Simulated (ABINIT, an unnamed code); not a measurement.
# Excitons of GaP (F-43m) on ever denser meshes, part 2 of 2

How far does the k mesh set the exciton binding of GaP (F-43m)?

ABINIT 10.8.3.22 (patched build) and the unnamed code; PBE and many-body steps on it, plane waves. Known limits of the many-body steps: not at the basis limit; exchange with frozen shells missing; no spin-orbit coupling; coarse k mesh; bindings not settled in the k mesh.

So far. Step 7 (Beyond Tamm-Dancoff): The lowest state lies at 1.990 eV, 0.155 eV under the direct gap. Step 9 (Dielectric constant by perturbation theory): The field response gives a mean ε∞ of 10.37, which the model screening below takes as its input.

### Step 10. Model screening

This step: ABINIT 10.8.3.22 (patched build); Bethe-Salpeter equation on PBE with a scissors shift, plane waves, norm-conserving pseudopotentials.

Input file run.abi:

```
acell 3*1.0 Angstrom
rprim 
  0.000000000000 2.725250000000 2.725250000000
  2.725250000000 0.000000000000 2.725250000000
  2.725250000000 2.725250000000 0.000000000000
ntypat 2
znucl 31 15
natom 2
typat 1 2
xred 
  0.000000000000 0.000000000000 0.000000000000
  0.250000000000 0.250000000000 0.250000000000
pp_dirpath "pseudos"
pseudos "Ga.upf, P.upf"
ecut 36
ngkpt 4 4 4
nshiftk 1
shiftk 0 0 0
kptopt 1
chksymbreak 0
istwfk *1
occopt 1
irdwfk 1
optdriver 99
bs_calctype 1
mbpt_sciss 0.328 eV
bs_loband 7
nband 13
bs_exchange_term 1
bs_coulomb_term 21
bs_coupling 0
bs_algorithm 2
bs_freq_mesh 0 8 0.05 eV
zcut 0.15 eV
ecuteps 3.6
ecutwfn 18
inclvkb 2
mdf_epsinf 10.37
irdden 1
bs_haydock_niter 300
bs_haydock_tol -0.02 0
indata_prefix "in"
outdata_prefix "out"
tmpdata_prefix "tmp"
```

Launch:

```console
$ abinit run.abi > log
```

This step gave:

```yaml
direct_gap_of_the_transition_levels: 2.145 eV
transitions_in_the_window: 768
coulomb_term_of_one_mesh_cell: 0.2870 eV
```

The ε₂ has structure finer than the step of the table below, so its rows give means over 0.25 eV, whole bins alone (the curve runs from 0 to 7.95 eV). Peaks (eV: height): BSE 1.900: 23.9, 2.800: 76.2, 4.450: 50.1; no electron-hole interaction 2.150: 18.1, 3.150: 65.4, 4.200: 27.6, 4.800: 64.0, 5.750: 21.9; Kohn-Sham, no shift 1.800: 17.8, 2.800: 66.1, 4.450: 64.0, 5.400: 22.2.

Mean over the three Cartesian directions of q; broadening 0.15 eV; transition window only. Limits: finite bands, cutoff and mesh; exchange with frozen shells missing; no spin-orbit coupling; coarse k mesh; exciton not shown settled in the k mesh. Table of ε₂ by photon energy; means over each step:

```
photon energy (eV)    BSE  no electron-hole interaction  Kohn-Sham, no shift
              0.25  0.183                         0.112                0.163
              0.50  0.394                         0.235                0.349
              0.75  0.673                         0.386                0.597
              1.00   1.11                         0.590                0.990
              1.25   1.96                         0.908                 1.79
              1.50   4.42                          1.52                 4.36
              1.75   15.2                          3.18                 13.9
              2.00   16.6                          10.5                 10.0
              2.25   9.35                          13.1                 7.05
              2.50   19.3                          6.81                 15.9
              2.75   60.6                          11.2                 51.8
              3.00   32.8                          40.1                 29.4
              3.25   10.3                          43.0                 9.79
              3.50   7.41                          12.6                 8.38
              3.75   13.7                          7.91                 18.7
              4.00   22.1                          13.8                 22.6
              4.25   29.8                          24.2                 35.9
              4.50   45.5                          26.8                 54.7
              4.75   18.6                          56.7                 19.2
              5.00   7.17                          28.9                 8.84
              5.25   7.73                          10.0                 13.8
              5.50   13.1                          10.6                 16.8
              5.75   8.92                          18.8                 11.0
              6.00   8.16                          11.4                 6.53
              6.25   3.47                          8.65                 2.66
              6.50   1.91                          3.35                 1.89
              6.75   1.67                          2.00                 1.88
              7.00   2.19                          1.80                 2.79
              7.25   2.04                          2.57                 1.80
              7.50   1.30                          2.22                 1.21
              7.75  0.934                          1.35                 1.15
```

### Step 11. Empty states on the mesh, 6×6×6 mesh, 23 bands

This step: DFT, PBE, plane waves, norm-conserving pseudopotentials.

Input file run.abi:

```
acell 3*1.0 Angstrom
rprim 
  0.000000000000 2.725250000000 2.725250000000
  2.725250000000 0.000000000000 2.725250000000
  2.725250000000 2.725250000000 0.000000000000
ntypat 2
znucl 31 15
natom 2
typat 1 2
xred 
  0.000000000000 0.000000000000 0.000000000000
  0.250000000000 0.250000000000 0.250000000000
pp_dirpath "pseudos"
pseudos "Ga.upf, P.upf"
ecut 36
ngkpt 6 6 6
nshiftk 1
shiftk 0.11 0.21 0.31
kptopt 3
chksymbreak 0
iscf -2
irdden 1
istwfk *1
nband 23
nbdbuf 4
tolwfr 1e-09
nstep 60
prtvol 0
indata_prefix "in"
outdata_prefix "out"
tmpdata_prefix "tmp"
```

Launch:

```console
$ abinit run.abi > log
```

Numbers from this step:

| Quantity | Value |
| --- | --- |
| gap | 1.674 eV |
| k of the valence top | 0.0183, 0.035, 0.0517 |
| k of the conduction bottom | 0.0183, -0.465, -0.4483 |
| least direct gap | 2.070 eV |
| k points computed | 216 |
| lowest point of the top converged band, above the valence top | 12.73 eV |

On this mesh the gap is 1.674 eV.

### Step 12. Denser, shifted k mesh (6×6×6)

This step: Bethe-Salpeter equation on PBE with a scissors shift, plane waves, norm-conserving pseudopotentials.

run.abi: that of step 11 with these lines changed.

```diff
@@ -20,10 +20,23 @@
 chksymbreak 0
-iscf -2
+istwfk *1
+occopt 1
+irdwfk 1
+optdriver 99
+bs_calctype 1
+mbpt_sciss 0.328 eV
+bs_loband 7
+nband 13
+bs_exchange_term 1
+bs_coulomb_term 21
+bs_coupling 0
+bs_algorithm 2
+bs_freq_mesh 0 8 0.05 eV
+zcut 0.15 eV
+ecuteps 3
+ecutwfn 18
+inclvkb 2
+mdf_epsinf 10.37
 irdden 1
-istwfk *1
-nband 23
-nbdbuf 4
-tolwfr 1e-09
-nstep 60
-prtvol 0
+bs_haydock_niter 300
+bs_haydock_tol -0.02 0
 indata_prefix "in"
```

Launch:

```console
$ abinit run.abi > log
```

Numbers from this step:

| Quantity | Value |
| --- | --- |
| direct gap of the transition levels | 2.398 eV |
| transitions in the window | 2592 |
| Coulomb term of one mesh cell | 0.1914 eV |

Mean over the three Cartesian directions of q; broadening 0.15 eV; transition window only. Limits: finite bands, cutoff and mesh; exchange with frozen shells missing; no spin-orbit coupling; exciton not shown settled in the k mesh. Table of ε₂ by photon energy; read off at these points:

```
photon energy (eV)     BSE  no electron-hole interaction  Kohn-Sham, no shift
             0.000       0                             0                    0
             0.250  0.0602                        0.0416               0.0551
             0.500   0.125                        0.0857                0.114
             0.750   0.200                         0.135                0.183
             1.000   0.295                         0.194                0.270
             1.250   0.424                         0.269                0.391
             1.500   0.624                         0.373                0.588
             1.750    1.00                         0.535                 1.02
             2.000    2.08                         0.853                 2.65
             2.250    5.09                          1.88                 3.06
             2.500    4.93                          3.30                 4.02
             2.750    10.9                          3.38                 12.1
             2.950    24.7                          6.54                 18.6
             3.000    25.6                          8.35                 17.7
             3.250    16.0                          18.7                 10.2
             3.500    9.32                          12.2                 8.43
             3.750    13.0                          7.80                 12.8
             4.000    21.7                          11.0                 20.1
             4.250    28.3                          17.8                 27.6
             4.450    30.6                          23.3                 35.9
             4.500    29.8                          24.8                 35.1
             4.750    16.1                          35.3                 17.8
             4.800    13.9                          35.9                 15.3
             5.000    8.07                          22.7                 10.1
             5.250    6.59                          11.2                 9.31
             5.500    6.51                          9.26                 8.75
             5.750    7.32                          8.65                 11.5
             6.000    8.87                          10.8                 11.0
             6.250    7.07                          11.8                 8.12
             6.500    5.78                          8.83                 6.94
             6.750    4.93                          7.17                 5.54
             7.000    4.37                          5.97                 5.40
             7.250    4.53                          5.41                 5.28
             7.500    4.06                          5.38                 4.58
             7.750    3.83                          4.67                 3.96
```

### Step 13. Empty states on the mesh, 8×8×8 mesh, 23 bands

This step: DFT, PBE, plane waves, norm-conserving pseudopotentials.

Input file run.abi:

```
acell 3*1.0 Angstrom
rprim 
  0.000000000000 2.725250000000 2.725250000000
  2.725250000000 0.000000000000 2.725250000000
  2.725250000000 2.725250000000 0.000000000000
ntypat 2
znucl 31 15
natom 2
typat 1 2
xred 
  0.000000000000 0.000000000000 0.000000000000
  0.250000000000 0.250000000000 0.250000000000
pp_dirpath "pseudos"
pseudos "Ga.upf, P.upf"
ecut 36
ngkpt 8 8 8
nshiftk 1
shiftk 0.11 0.21 0.31
kptopt 3
chksymbreak 0
iscf -2
irdden 1
istwfk *1
nband 23
nbdbuf 4
tolwfr 1e-09
nstep 60
prtvol 0
indata_prefix "in"
outdata_prefix "out"
tmpdata_prefix "tmp"
```

Launch:

```console
$ abinit run.abi > log
```

Numbers from this step:

| Item | Value |
| --- | --- |
| gap | 1.635 eV |
| k of the valence top | 0.0138, 0.0263, 0.0388 |
| k of the conduction bottom | 0.0138, 0.4013, 0.4138 |
| least direct gap | 1.968 eV |
| k points computed | 512 |
| lowest point of the top converged band, above the valence top | 12.61 eV |

On this mesh the gap is 1.635 eV.

### Step 14. Denser, shifted k mesh (8×8×8)

This step: Bethe-Salpeter equation on PBE with a scissors shift, plane waves, norm-conserving pseudopotentials.

run.abi: that of step 13 with these lines changed.

```diff
@@ -20,10 +20,23 @@
 chksymbreak 0
-iscf -2
+istwfk *1
+occopt 1
+irdwfk 1
+optdriver 99
+bs_calctype 1
+mbpt_sciss 0.328 eV
+bs_loband 7
+nband 13
+bs_exchange_term 1
+bs_coulomb_term 21
+bs_coupling 0
+bs_algorithm 2
+bs_freq_mesh 0 8 0.05 eV
+zcut 0.15 eV
+ecuteps 3
+ecutwfn 18
+inclvkb 2
+mdf_epsinf 10.37
 irdden 1
-istwfk *1
-nband 23
-nbdbuf 4
-tolwfr 1e-09
-nstep 60
-prtvol 0
+bs_haydock_niter 300
+bs_haydock_tol -0.02 0
 indata_prefix "in"
```

Launch:

```console
$ abinit run.abi > log
```

This step gave:

- direct gap of the transition levels: 2.297 eV
- transitions in the window: 6144
- Coulomb term of one mesh cell: 0.1435 eV

### Step 15. First band above the last

run.abi: that of step 14 with these lines changed.

```diff
@@ -15,6 +15,6 @@
 ecut 36
-ngkpt 8 8 8
+ngkpt 4 4 4
 nshiftk 1
-shiftk 0.11 0.21 0.31
-kptopt 3
+shiftk 0 0 0
+kptopt 1
 chksymbreak 0
@@ -26,17 +26,14 @@
 mbpt_sciss 0.328 eV
-bs_loband 7
-nband 13
+bs_loband 12
+nband 11
 bs_exchange_term 1
-bs_coulomb_term 21
+bs_coulomb_term 11
 bs_coupling 0
-bs_algorithm 2
-bs_freq_mesh 0 8 0.05 eV
+bs_algorithm 1
+bs_freq_mesh 0 5 0.05 eV
 zcut 0.15 eV
-ecuteps 3
+ecuteps 3.6
 ecutwfn 18
 inclvkb 2
-mdf_epsinf 10.37
-irdden 1
-bs_haydock_niter 300
-bs_haydock_tol -0.02 0
+irdscr 1
 indata_prefix "in"
```

Launch:

```console
$ abinit run.abi > log
```

The run stopped with an error.

The program's words: Wrong number of transitions: my_hsize= 0

The fault put into this input: a window without a filled band.

### Step 16. The runs together

```
                                   run   mesh  transitions  broadening (eV)  direct gap (eV)  lowest state (eV)  binding (eV)  mesh cell's term (eV)  tallest peak (eV)  height
                              excitons  4×4×4          768             0.15            2.145              1.991         0.155                  0.166               2.90    75.2
            triplet (no exchange term)  4×4×4          768             0.15            2.145              1.958         0.188                  0.166                  -       -
                   beyond Tamm-Dancoff  4×4×4          768             0.15            2.145              1.990         0.155                  0.166               2.90    73.1
RPA with local fields (no direct term)  4×4×4          768             0.15            2.145                  -             -                      -               3.20    66.4
                       model screening  4×4×4          768             0.15            2.145                  -             -                  0.287               2.80    76.2
        denser, shifted k mesh (6×6×6)  6×6×6         2592             0.15            2.398                  -             -                  0.191               4.45    30.6
        denser, shifted k mesh (8×8×8)  8×8×8         6144             0.15            2.297                  -             -                  0.144               4.50    26.0
```

### Step 17. Outcome

| Quantity | Value |
| --- | --- |
| excitons | lowest state 1.991 eV (not settled in the k mesh) |
| triplet (no exchange term) | lowest state 1.958 eV (not settled in the k mesh) |
| beyond Tamm-Dancoff | lowest state 1.990 eV (not settled in the k mesh) |
| RPA with local fields (no direct term) | tallest peak 3.2 eV |
| model screening | tallest peak 2.8 eV |
| denser, shifted k mesh (6×6×6) | tallest peak 4.5 eV |
| denser, shifted k mesh (8×8×8) | tallest peak 4.5 eV |

In words: On the 4×4×4 mesh the lowest exciton lies at 1.991 eV, 0.155 eV below the direct gap; one cell of the mesh carries a screened Coulomb term of 0.17 eV, so this binding is not shown settled. The rigid shift leaves the direct gap −0.23 eV from the G0W0 value, so all exciton energies with it are off by about as much; bindings are little touched. Triplet (no exchange term), against «excitons (4×4×4)»: the lowest state moves by −0.033 eV (keys changed: bs_exchange_term and bs_freq_mesh). Triplets are dark. Beyond Tamm-Dancoff, against «excitons (4×4×4)»: the lowest state stays within 0.01 eV (keys changed: bs_coupling and bs_freq_mesh). RPA with local fields (no direct term), against «excitons (4×4×4)»: the tallest peak goes from 2.90 eV to 3.20 eV (keys changed: bs_coulomb_term, bs_algorithm, bs_haydock_niter and bs_haydock_tol). Model screening, against «excitons (4×4×4)»: the tallest peak goes from 2.90 eV to 2.80 eV (keys changed: bs_coulomb_term, bs_algorithm, irdscr, mdf_epsinf, irdden, bs_haydock_niter and bs_haydock_tol). Denser, shifted k mesh (6×6×6), against «model screening (4×4×4)»: the tallest peak goes from 2.80 eV to 4.45 eV (keys changed: ngkpt, shiftk, kptopt and ecuteps). Denser, shifted k mesh (8×8×8), against «denser, shifted k mesh (6×6×6)»: the tallest peak goes from 4.45 eV to 4.50 eV (keys changed: ngkpt). For «beyond Tamm-Dancoff» the program prints the energy to 0.01 eV alone, so further digits and smaller shifts mean nothing. A rigid shift treats all transitions alike. In the G0W0 table the openings from the upper filled bands to the empty bands at the same k run from +0.39 to +0.92 eV (median +0.39), where the shift is +0.33 eV, so peaks stand off by such differences. Lines within a few meV of each other can be one level split by numerical noise, or distinct levels. Screening is static and electronic alone, and only transitions inside the band window count. The 4×4×4 mesh is coarse for this cell, which bears on the long-range parts of exchange and screening. The norm-conserving file of at least one element keeps a d shell over frozen s and p shells of the same row. Exchange with those shells is missing from the self-energy, an error of 0.3 to 0.9 eV in cases checked, whose sign depends on which edge lies on those atoms. The many-body steps are scalar-relativistic: spin-orbit coupling is not in them.

[Paths, hosts, dates, memory and timing lines, banners, echoed tables and standing remarks are left out of the program output.]

[Logs are printed without paths, hosts, clocks, repeated set-up lines and the standing remarks that a program may print on its own settings, such as how far it seeks lower states.]

[Runs of the session that timed out or met a known fault of the program may be left out.]

[Hosts, paths, dates, database ids (printed as entryN), source tags and the programs' standing remarks are cut or masked in the printed files.]

[G0W0 gaps are taken among the corrected bands and points alone; a level outside them can change the order at an edge.]

[Where the unnamed code stands beside ABINIT at settings called matched, ABINIT's density can come from a denser mesh and the files from another edition; pairs whose starting gaps differed by over 0.03 eV were left out, so agreement reads better than it is.]
